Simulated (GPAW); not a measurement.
# The Mg K excitation threshold of MgO (P6_3mc) under uniform strain

For each volume the threshold was computed as E(hole) − E(ground) plus the lowest empty eigenvalue of the hole cell (GPAW, LDA, 12-atom cell, total energies on 4×4×4 k points, the eigenvalue on 5×5×5, hole spin-paired). The values are raw, 13 eV above the value with the free atom's term for the hole's spin taken off; only their change is used. The threshold is the spectrum's zero, where absorption may be weak, not the visible edge.

| volume | ln(V/V₀) | threshold (eV) |
| --- | --- | --- |
| V × 0.94 | -0.06188 | 1307.275 |
| V × 0.97 | -0.03046 | 1307.265 |
| V × 1 | +0.00000 | 1307.258 |
| V × 1.03 | +0.02956 | ? |
| V × 1.06 | +0.05827 | 1307.258 |

Q: Fit a straight line in ln(V/V₀), give its slope, and predict the threshold at V × 1.03.

The means of the given rows are x̄ = -0.00852 and Ē = 1307.264 eV. Σ(x − x̄)(E − Ē) = -0.001061 and Σ(x − x̄)² = 0.007862, so the slope is -0.13 eV, and the line passes the given rows within 0.005 eV. At x = +0.02956 it gives 1307.264 + (-0.13) × (+0.03808) = 1307.259 eV. The run gives 1307.256 eV, a miss of +0.003 eV over a total move of -0.017 eV. The rows bend away from the line, so the slope is only a mean over the range. It stands for the clamped-ion volume deformation potential of the lowest empty level of the hole cell on this mesh (the hole may pull it below the band edge) against the Mg 1s level, with the hole's relaxation included: the threshold falls by 0.001 eV for 1 % of expansion. The charged cell's image error also scales with the cell's size and isn't taken out.

Wall times in the study that this comes from, which may hold more runs than are used here (GPAW, LDA, MgO, cutoff 500 eV), all on 4 MPI ranks of Intel Xeon Platinum 8488C (Sapphire Rapids), shared host:

| run | atoms | k-mesh | spectrum's k-mesh | empty bands | core hole | wall time |
| --- | --- | --- | --- | --- | --- | --- |
| SCF | 4 | 9×9×5 | – | – | – | 14 s |
| core-level spectrum | 12 | 4×4×4 | 5×5×5 | 87 | FCH | 2.1 min |
| core-level spectrum | 12 | 4×4×4 | 5×5×5 | 82 | FCH | 2 min |
| core-level spectrum | 12 | 4×4×4 | 5×5×5 | 85 | FCH | 2 min |
| core-level spectrum | 12 | 4×4×4 | 5×5×5 | 90 | FCH | 2 min |
| core-level spectrum | 12 | 4×4×4 | 5×5×5 | 92 | FCH | 2 min |

[Hosts, paths, dates, database ids (printed as entryN), source tags and the programs' standing remarks are cut or masked in the printed files.]

[Lists of maxima count a maximum above −3 eV only where it reaches 4 % of the highest in the window and stands out from its surroundings by 2 % of it (1.5 % where it reaches 55 %); shoulders and weaker maxima are passed over, and of the rest the first, up to two pre-edge ones and the few strongest are named.]
